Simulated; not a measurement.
All by the program, LDA, independent particles, without spin-orbit coupling, without spin polarisation; meshes and broadenings differ.

Task: Order these by least direct gap, lowest first.
A. CdSe (P6_3mc), 28.1 Å³ an atom
B. SnSe2 (P-3m1), 25.7 Å³ an atom
C. GeSe (Pnma), 22.6 Å³ an atom
D. ZrSe2 (P-3m1), 25.8 Å³ an atom

Result: A (0.43 eV), C (0.68 eV), B (0.88 eV), D (0.98 eV).

For reference: ZrSe2, least direct gap 0.98 eV, ε∞ = 17.34 along the first axis, strongest peak along the first axis at 1.87 eV; SnSe2, least direct gap 0.88 eV, ε∞ = 12.77 along the first axis, strongest peak along the first axis at 3.78 eV; CdSe, least direct gap 0.43 eV, ε∞ = 9.01 along the first axis, strongest peak along the first axis at 6.08 eV; GeSe, least direct gap 0.68 eV, ε∞ = 18.74 along the first axis, strongest peak along the first axis at 3.79 eV.

Measured cost of this study's runs, whether or not they are used above (cutoff 420 eV), on shared hosts:

| run | level | formula | atoms | k-mesh | dense mesh | hardware | wall time |
| --- | --- | --- | --- | --- | --- | --- | --- |
| SCF and bands | LDA | ZrSe2 | 3 | 7×7×4 | – | 4 threads of Intel Xeon Platinum 8375C at 2.90GHz (Ice Lake) | 1.2 s |
| SCF and optical response | LDA | ZrSe2 | 3 | 7×7×4 | 9×9×4 | 4 threads of Intel Xeon Platinum 8375C at 2.90GHz (Ice Lake) | 42 s |
| SCF and bands | PBE | SnSe2 | 3 | 7×7×4 | – | 4 threads of AMD EPYC 9R45 (Zen 5) | 0.77 s |
| SCF and optical response | LDA | SnSe2 | 3 | 7×7×4 | 9×9×4 | 4 threads of AMD EPYC 9R45 (Zen 5) | 27 s |
| SCF and bands | PBE | CdSe | 4 | 6×6×3 | – | 4 threads of Arm Neoverse V1 | 5.6 s |
| SCF and optical response | LDA | CdSe | 4 | 6×6×3 | 9×9×4 | 4 threads of Arm Neoverse V1 | 2 min |
| SCF and bands | PBE | GeSe | 8 | 2×6×5 | – | 4 threads of AMD EPYC 7R43 (Zen 3) | 18 s |
| SCF and optical response | LDA | GeSe | 8 | 2×6×5 | 2×6×6 | 4 threads of AMD EPYC 7R43 (Zen 3) | 4 min |
